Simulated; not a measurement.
**Do the potentials matter for GW? Bi2Se3 (Paraguanajuatite) at Γ**

Wanted: the error that frozen cores and pseudisation leave in GW for Bi2Se3 (Paraguanajuatite).

Method: G0W0 on PBE, plane waves, several kinds of atomic data.

## (1) Starting point

It takes space group R-3m (No. 166, trigonal). Conventional cell: a = 4.143 Å, b = 4.143 Å, c = 28.636 Å, α = 90.00°, β = 90.00°, γ = 120.00°. Nearest to Bi lie 6 Se at 2.85 to 3.07 Å. Nearest to Se lie 6 Bi at 3.07 Å. Nearest to Se lie 3 Bi at 2.85 Å. Farther neighbours and most contacts between anions are not listed.

The cell and positions come from the Crystallography Open Database and are kept as given unless a step says otherwise. Spin-orbit coupling is left out unless a step names it.

## (2) PAW set soft_1 data

G0W0 replaces the xc potential by the self-energy, built once from these orbitals. Only a window of levels is corrected, while the sums run over the empty bands that the input names. This step takes PAW set soft_1 files.

This step: G0W0 on PBE, plane waves, PAW; PAW set soft_1.

Input file input.yaml:

```yaml
crystal:
  lattice:
    - [2.0715, 1.1959810826, 9.5453333333]
    - [-2.0715, 1.1959810826, 9.5453333333]
    - [0.0, -2.3919621653, 9.5453333333]
  atoms:
    - { symbol: Bi, position: [0.4008, 0.4008, 0.4008] }
    - { symbol: Bi, position: [0.5992, 0.5992, 0.5992] }
    - { symbol: Se, position: [0.0, 0.0, 0.0] }
    - { symbol: Se, position: [0.2117, 0.2117, 0.2117] }
    - { symbol: Se, position: [0.7883, 0.7883, 0.7883] }
kpoints:
  mp_grid: { grid: [4, 4, 4] }
hamiltonian:
  xc: pbe
  pseudopotentials: { kind: paw, paw: { folder: soft_1 } }
scf:
  occupations: { method: fixed }
gw:
  n_empty_bands: 591
  ecut_chi: 150.0
  qp_bands: [v6, c3]
  qp_kpoints: [[0, 0, 0]]
  screening: { model: contour_deformation }
```

The run is started by

```console
$ dft run input.yaml --threads 3 --pin off --max-ram 92160MiB --backend cuda --events-out ev --progress --plain --runs-dir out --devices 1 --max-vram 13GiB
```

Numbers of over 12 decimals in the logs are rounded to 6 here.

What it wrote:

```text
GPUs: using 1 of 1 available (devices: 1).
Engine: dft, x86_64-unknown-linux-gnu
Pseudopotentials: kind: paw
Pseudopotential: Bi, paw, valence charge 15, recommended cutoff 420 eV (normal), soft_1/Bi.paw
Pseudopotential: Se, paw, valence charge 16, recommended cutoff 420 eV (normal), soft_1/Se.paw
Functional definition: PBE
  parameter kappa = 0.804
  parameter beta = 0.066725
  exchange = pbe_x(kappa = kappa, mu = beta*pi^2/3)
  correlation = pbe_c(beta = beta)
device memory: the entry about to start is reckoned to put 4.7 GiB on a device that reports 54.7 GiB free (of which the cap on the GPU budget leaves the run 13.0 GiB)
GPU FFT provider: cuFFT
GPU libraries: cuBLAS 13.8.2, cuFFT 12.4.0, cuSOLVER 12.3.4
Crystal: 5 atoms, lattice volume = 141.890 Å³
Basis set: ecut = 420 eV, 2743 PW (Γ)
Bands: 47, of which v1, the nominal top of the filled ones, is band 39 counted from 1 (38 counted from 0)
Symmetry: 12 space group operations
Space group: R-3m (ITA 166), of the structure as read, at distance tolerance 5.2e-5 Å
k-points: 13 of 64
Non-local potential: Bi, projectors of the file, l = 0: 2, l = 1: 2, l = 2: 2, l = 3: 1
Non-local potential: Se, projectors of the file, l = 0: 2, l = 1: 2, l = 2: 3, l = 3: 1
PAW form: soft (Blöchl's): semilocal exchange-correlation on the pseudo side does not see the compensation charge
PAW one-centre angular grid: Bi, 590 points (default); XC on 64 Gauss nodes
PAW one-centre angular grid: Se, 590 points (default); XC on 64 Gauss nodes
Initial density: superposition of atomic densities (chi_scale 0.1, normalization cell, long waves kept (reshape's long-wave potential 0.38 eV rms))
Initial wavefunctions: pseudopotential atomic-orbital guess
GPU buffer pool allocated for 373248 grid points (all kernels)
GPU transforms: local potential and band sums: pruned to the plane-wave sphere, on 72×72×72
Functional: x = pbe(κ = 0.804, μ = 0.219515), c = pbe(β = 0.066725)
SCF iter   1: F=—  HF=-41208.253543 eV  |F-HF|=—  |Δ(HF+E_count)|=         —  Δρ=2.89e-2  dr2=5.09e0  ethr=3.10e-3  ⟨swp⟩=4.9  Hψ=2046  notcnv=0  defer=66
preconditioner: auto → Resta (q_TF=auto, 2.469 Å⁻¹)  ε∞=4.1  [insulator: Δε(μ)=0.255 eV  Ē_g=9.317 eV  n_scr=36 (ndim 8)  ℏωp=16.5 eV  f_vac=0.016  ε∞_Penn≈4.1]
SCF iter   2: F=—  HF=-41207.739890 eV  |F-HF|=—  |Δ(HF+E_count)|=   5.14e-1  Δρ=1.71e-2  dr2=8.77e-1  ethr=3.10e-3  ⟨swp⟩=2.9  Hψ=877  notcnv=0  defer=68
SCF iter   3: F=—  HF=-41207.635272 eV  |F-HF|=—  |Δ(HF+E_count)|=   1.05e-1  Δρ=1.01e-2  dr2=1.07e-1  ethr=1.12e-3  ⟨swp⟩=2.3  Hψ=661  notcnv=0  defer=72
SCF iter   4: F=—  HF=-41207.632442 eV  |F-HF|=—  |Δ(HF+E_count)|=   2.83e-3  Δρ=1.76e-3  dr2=5.25e-3  ethr=1.38e-4  ⟨swp⟩=2.0  Hψ=1193  notcnv=0  defer=73
SCF iter   5: F=—  HF=-41207.629902 eV  |F-HF|=—  |Δ(HF+E_count)|=   2.54e-3  Δρ=9.11e-4  dr2=1.63e-3  ethr=6.73e-6  ⟨swp⟩=2.0  Hψ=1125  notcnv=0  defer=75
SCF iter   6: F=—  HF=-41207.630455 eV  |F-HF|=—  |Δ(HF+E_count)|=   5.53e-4  Δρ=2.24e-4  dr2=1.63e-4  ethr=2.09e-6  ⟨swp⟩=2.0  Hψ=735  notcnv=0  defer=75
SCF iter   7: F=—  HF=-41207.630538 eV  |F-HF|=—  |Δ(HF+E_count)|=   8.32e-5  Δρ=8.69e-5  dr2=2.60e-5  ethr=2.09e-7  ⟨swp⟩=2.0  Hψ=1096  notcnv=0  defer=25
SCF iter   8: F=—  HF=-41207.630542 eV  |F-HF|=—  |Δ(HF+E_count)|=   3.22e-6  Δρ=3.34e-5  dr2=2.17e-6  ethr=3.33e-8  ⟨swp⟩=2.0  Hψ=1108  notcnv=0  defer=22
SCF iter   9: F=—  HF=-41207.630546 eV  |F-HF|=—  |Δ(HF+E_count)|=   4.96e-6  Δρ=1.12e-5  dr2=4.27e-7  ethr=2.78e-9  ⟨swp⟩=2.0  Hψ=966  notcnv=0  defer=22
SCF iter  10: F=-41207.630547 eV  HF=-41207.630547 eV  |F-HF|=1.73e-8  |Δ(HF+E_count)|=   4.09e-7  Δρ=1.95e-6  dr2=9.69e-9  ethr=1.28e-10  ⟨swp⟩=10.2  Hψ=2720  notcnv=0
SCF 1 converged in 10 iterations: F = -41207.630547 eV  dr2 = 9.69e-9
[...]
device memory: the entry about to start is reckoned to put 5.8 GiB on a device that reports 54.7 GiB free (of which the cap on the GPU budget leaves the run 13.0 GiB)
NSCF: frozen V_eff on 13 k-points
[...]
device memory: the entry about to start is reckoned to put 5.7 GiB on a device that reports 54.7 GiB free (of which the cap on the GPU budget leaves the run 13.0 GiB)
NSCF: frozen V_eff on 13 k-points
G₀W₀ screening: q 1/13
[... further progress lines ...]
device memory: the entry about to start is reckoned to put 1.4 GiB on a device that reports 59.2 GiB free (of which the cap on the GPU budget leaves the run 13.0 GiB)
NSCF: frozen V_eff on 1 k-points
device memory: the entry about to start is reckoned to put 1.4 GiB on a device that reports 57.0 GiB free (of which the cap on the GPU budget leaves the run 13.0 GiB)
NSCF: frozen V_eff on 1 k-points
device memory: the entry about to start is reckoned to put 1.4 GiB on a device that reports 56.2 GiB free (of which the cap on the GPU budget leaves the run 13.0 GiB)
NSCF: frozen V_eff on 1 k-points
SCF converged after 10 iterations
Free energy (F): -41207.630547 eV
Harris-Foulkes:  -41207.630547 eV  (|F-HF|=1.73e-8)
Internal energy: -41207.630547 eV  (E = F + TS)
E sigma→0 (E₀):  -41207.630547 eV
Fermi energy:    8.870564 eV
--- Per-component energies (eV) ---
  E_band       = -1354.860588
  E_kinetic    = 835.721819
  E_local      = -10638.887542  (includes V_loc(G=0)·N_el)
  E_nonlocal   = -244.958695
  E_hartree    = 5188.192743
  E_xc         = -560.590641
  E_vxc        = -535.438348  (∫ρ·V_xc dr)
  E_paw        = -27712.730879  (= ΣΔE_a)
  E_vpaw       = -1147.682418  (= ΣTr[D̂ρ^β])
  E_aug_tail   = -0.000772  (compensation charges beyond the density's cutoff)
  E_ewald      = -8074.376580
  E_smearing   = -0.000000  (= −TS)
  E_closure    = 0.000000  (closes the sum)
  Σ components = -41207.630547   (vs F -41207.630547, Δ=0.00e0)
--- Band table (eV; the first three rows and the last of 13) ---
  k-point 0: bands = [... 35 lower, 7.0041, 7.6664, 7.6664, 8.8706, 9.1024, 10.2757, 10.2757, 11.0065, ... 4 higher]
  k-point 1: bands = [... 35 lower, 7.0320, 7.6284, 7.7211, 8.3470, 10.0839, 10.8288, 11.0635, 11.6472, ... 4 higher]
  k-point 2: bands = [... 35 lower, 5.8780, 6.7258, 7.6406, 8.3152, 9.7218, 10.8024, 11.8430, 12.0271, ... 4 higher]
  k-point 12: bands = [... 35 lower, 7.3340, 7.4990, 7.4990, 8.4230, 9.5113, 10.5830, 10.5830, 10.9389, ... 4 higher]
--- G₀W₀: contour deformation, 8 samples at zero and on the imaginary axis and 1 off it, 64 q-points, 591 empty bands' worth ---
  eigenvalues of the whole cell's RPA ε∞ on this k-mesh (on a slab, of 1 + 4πα/V) = 21.0952, 21.0952, 49.7997; static W/v taken at q = 0 is 0.051879
  bands read: the sum over 630 bands ends inside a degenerate multiplet in 1 slot, whose members it reads at an even weight; the widest, k=12: bands 630 to 631 (counted from 1) at 1/2 each
    ik  band        ε_KS         Σx   Σc(E_QP)       V_xc       Z   E_QP_lin       E_QP  E_QP is
     0    34      7.0040   -17.0663     1.9971   -14.6004  0.6958     6.5270     6.5352  root
     0    35      7.0041   -16.9480     2.0595   -14.4233  0.7058     6.5180     6.5389  root
     0    36      7.0041   -16.9480     2.0595   -14.4233  0.7058     6.5180     6.5389  root
     0    37      7.6664   -17.1283     1.7556   -14.9005  0.7190     7.1596     7.1941  root
     0    38      7.6664   -17.1283     1.7556   -14.9005  0.7190     7.1596     7.1941  root
     0    39      8.8706   -16.3064     0.2999   -15.6014  0.7374     8.4747     8.4655  root
     0    40      9.1024    -9.9980    -2.9160   -12.7940  0.7696     8.9833     8.9824  root
     0    41     10.2757    -9.9433    -3.4253   -13.3082  0.7550    10.2156    10.2151  root
     0    42     10.2757    -9.9433    -3.4253   -13.3082  0.7550    10.2156    10.2151  root
```

Run time: 60 s. Hardware: 1 × NVIDIA H100 80GB HBM3 (shared by 6 runs) with 3 threads of AMD EPYC 7R13 (Zen 3), shared host; peak memory 1.8 GiB.

This step gave:

| Property | Result |
| --- | --- |
| bands summed | 630 |
| RPA ε∞ on this mesh (eigenvalues) | 21.10, 21.10, 49.80 |
| plane waves in the screening matrix | 577 |
| q-points in the mesh | 64 |
| least direct G0W0 gap on the computed points | 0.5169 eV |

## (3) Hard PAW data

This step: G0W0 on PBE, plane waves, PAW.

Edit input.yaml of step 2 so:

```diff
@@ -15,3 +15,3 @@
   xc: pbe
-  pseudopotentials: { kind: paw, paw: { folder: soft_1 } }
+  pseudopotentials: { kind: paw, source: dft }
 scf:
```

What it wrote:

```text
GPUs: using 1 of 1 available (devices: 1).
[...]
GPU FFT provider: cuFFT
GPU libraries: cuBLAS 13.8.2, cuFFT 12.4.0, cuSOLVER 12.3.4
Crystal: 5 atoms, lattice volume = 141.890 Å³
Basis set: ecut = 580 eV, 4501 PW (Γ)
Bands: 57, of which v1, the nominal top of the filled ones, is band 47 counted from 1 (46 counted from 0)
[... 1 set-up line left out ...]
[...]
k-points: 13 of 64
[...]
GPU buffer pool allocated for 512000 grid points (all kernels)
[...]
SCF iter   1: F=—  HF=-48557.637331 eV  |F-HF|=—  |Δ(HF+E_count)|=         —  Δρ=4.17e-2  dr2=1.00e1  ethr=3.10e-3  ⟨swp⟩=4.9  Hψ=2160  notcnv=0  defer=92
[...]
SCF iter  10: F=-48556.209809 eV  HF=-48556.209809 eV  |F-HF|=8.15e-8  |Δ(HF+E_count)|=   5.77e-7  Δρ=5.02e-6  dr2=4.62e-8  ethr=1.06e-10  ⟨swp⟩=11.4  Hψ=3202  notcnv=0
SCF 1 converged in 10 iterations: F = -48556.209809 eV  dr2 = 4.62e-8
[...]
NSCF: frozen V_eff on 13 k-points
[...]
G₀W₀ screening: q 1/13
[... further progress lines ...]
[...]
SCF converged after 10 iterations
Free energy (F): -48556.209809 eV
[...]
Internal energy: -48556.209809 eV  (E = F + TS)
E sigma→0 (E₀):  -48556.209809 eV
Fermi energy:    10.167790 eV
[...]
--- Band table (eV; the first three rows and the last of 13) ---
  k-point 0: bands = [... 43 lower, 8.3004, 8.9623, 8.9623, 10.1678, 10.3999, 11.5739, 11.5739, 12.3045, ... 6 higher]
  k-point 1: bands = [... 43 lower, 8.3289, 8.9243, 9.0166, 9.6445, 11.3819, 12.1279, 12.3620, 12.9454, ... 6 higher]
  k-point 2: bands = [... 43 lower, 7.1745, 8.0219, 8.9365, 9.6121, 11.0197, 12.1003, 13.1400, 13.3253, ... 6 higher]
  k-point 12: bands = [... 43 lower, 8.6328, 8.7948, 8.7948, 9.7190, 10.8092, 11.8813, 11.8813, 12.2370, ... 6 higher]
[...]
`?` marks the rows in doubt; gw_qp.tsv's column doubts and the gw_qp event give each row's grounds
[...]
0    42      8.3002   -17.0634     1.9776   -14.5967  0.6962     7.8144     7.8112  root
     0    43      8.3004   -16.9470     2.0517   -14.4214  0.7071     7.8010     7.8265  root
     0    44      8.3004   -16.9470     2.0517   -14.4214  0.7071     7.8010     7.8265  root
     0    45      8.9623   -17.1229     1.7649   -14.8942  0.7194     8.4510     8.4985  root ?
     0    46      8.9623   -17.1229     1.7649   -14.8942  0.7194     8.4510     8.4985  root ?
     0    47     10.1678   -16.3015     0.3122   -15.5963  0.7378     9.7853     9.7748  root ?
     0    48     10.3999    -9.9911    -2.9316   -12.7857  0.7699    10.2640    10.2630  root
     0    49     11.5739    -9.9399    -3.4460   -13.3053  0.7552    11.4939    11.4934  root
     0    50     11.5739    -9.9399    -3.4460   -13.3053  0.7552    11.4939    11.4934  root
```

Run time: 90 s. Hardware: 1 × NVIDIA H100 80GB HBM3 (shared by 6 runs) with 3 threads; peak memory 2.1 GiB.

This step gave:

```
bands summed                                 : 638
RPA ε∞ on this mesh (eigenvalues)            : 21.07, 21.07, 49.75
plane waves in the screening matrix          : 577
q-points in the mesh                         : 64
least direct G0W0 gap on the computed points : 0.4882 eV
```

## (4) Norm-conserving data

This step: G0W0 on PBE, plane waves, norm-conserving pseudopotentials.

Edit input.yaml of step 3 so:

```diff
@@ -15,3 +15,3 @@
   xc: pbe
-  pseudopotentials: { kind: paw, source: dft }
+  pseudopotentials: { kind: nc }
 scf:
```

What it wrote:

```text
GPUs: using 1 of 1 available (devices: 1).
[...]
GPU FFT provider: cuFFT
GPU libraries: cuBLAS 13.8.2, cuFFT 12.4.0, cuSOLVER 12.3.4
Crystal: 5 atoms, lattice volume = 141.890 Å³
Basis set: ecut = 1170.089609 eV, 12917 PW (Γ)
Bands: 47, of which v1, the nominal top of the filled ones, is band 39 counted from 1 (38 counted from 0)
[... 1 set-up line left out ...]
[...]
k-points: 13 of 64
[...]
0    38      8.2295   -17.1181     1.7809   -14.8965  0.7176     7.7362     7.7889  root ?
     0    39      9.4345   -16.2905     0.3111   -15.6024  0.7354     9.0718     9.0575  root ?
     0    40      9.6566   -10.0164    -2.8937   -12.8055  0.7675     9.5529     9.5521  root
     0    41     10.8278    -9.9551    -3.4149   -13.3247  0.7528    10.7828    10.7825  root
     0    42     10.8278    -9.9551    -3.4149   -13.3247  0.7528    10.7828    10.7825  root
[key lines of the parts left out:]
SCF converged after 9 iterations
Free energy (F): -14350.724582 eV
Fermi energy:    9.434529 eV
```

Run time: 93 s. Hardware: 1 × NVIDIA H100 80GB HBM3 (shared by 6 runs) with 3 threads; peak memory 3.6 GiB; 2.8 min of CPU time.

This step gave:

```
bands summed                                 : 630
RPA ε∞ on this mesh (eigenvalues)            : 21.29, 21.29, 54.33
plane waves in the screening matrix          : 577
least direct G0W0 gap on the computed points : 0.4945 eV
```

## (5) The levels at Γ

PBE levels at Γ, in eV from the top filled level at Γ, which need not be the valence top:

```
band  PAW set soft_1  hard PAW  norm-conserving
  v6          -1.867    -1.868           -1.870
  v5          -1.866    -1.867           -1.869
  v4          -1.866    -1.867           -1.869
  v3          -1.204    -1.205           -1.205
  v2          -1.204    -1.205           -1.205
  v1           0.000     0.000            0.000
  c1           0.232     0.232            0.222
  c2           1.405     1.406            1.393
  c3           1.405     1.406            1.393
```

G0W0 levels at Γ, in eV from the top filled level at Γ, which need not be the valence top:

```
band  PAW set soft_1  hard PAW  norm-conserving
  v6          -1.930    -1.964           -1.935
  v5          -1.927    -1.948           -1.960
  v4          -1.927    -1.948           -1.960
  v3          -1.271    -1.276           -1.269
  v2          -1.271    -1.276           -1.269
  v1           0.000     0.000            0.000
  c1           0.517     0.488            0.495
  c2           1.750     1.719            1.725
  c3           1.750     1.719            1.725
```

Times are wall times on 1 × NVIDIA H100 80GB HBM3 (shared by 6 runs) with 3 threads of AMD EPYC 7R13 (Zen 3), shared host, good to a factor of about two.

```
           data  cutoff (eV)  plane waves  electrons  time  host memory (GiB)
 PAW set soft_1          420         2743       78.0  60 s                1.8
       hard PAW          580         4501       94.0  90 s                2.1
norm-conserving         1170        12917       78.0  93 s                3.6
```

## (6) Results

- PAW set soft_1: direct gap at Γ 0.52 eV (start 0.23 eV)
- hard PAW: direct gap at Γ 0.49 eV (start 0.23 eV)
- norm-conserving: direct gap at Γ 0.49 eV (start 0.22 eV)
- settings: 4×4×4 mesh, 591 empty bands, screening to 150 eV

Against the hard PAW run, the direct G0W0 gap at Γ differs by +0.03 eV (PAW set soft_1) and +0.01 eV (norm-conserving), and the starting gap by −0.0003 and −0.01 eV. The largest difference in any level is +0.03 eV, for v6 on PAW set soft_1 data. All runs share mesh, empty bands and screening cutoff, which are modest; harder data converge more slowly in bands, so part of the differences is basis error. Where an edge is built on 6p states of lead, bismuth or thallium, scalar-relativistic gaps usually stand too wide, by a few tenths to over one eV. The RPA ε∞ on this mesh reaches over 25; with a narrow direct gap a coarse mesh can overstate it, and the correction is then too small. The many-body steps are scalar-relativistic: spin-orbit coupling is not in them.

[Paths, hosts, dates, memory and timing lines, banners, echoed tables and standing remarks are left out of the program output.]

[Logs are printed without paths, hosts, clocks, repeated set-up lines and the standing remarks that a program may print on its own settings, such as how far it seeks lower states.]

[Runs of the session that timed out or met a known fault of the program may be left out.]

[Cells called generated may have been cut or substituted from an entry of the Crystallography Open Database or the Materials Project.]

[Hosts, paths, dates, database ids (printed as entryN), source tags and the programs' standing remarks are cut or masked in the printed files.]
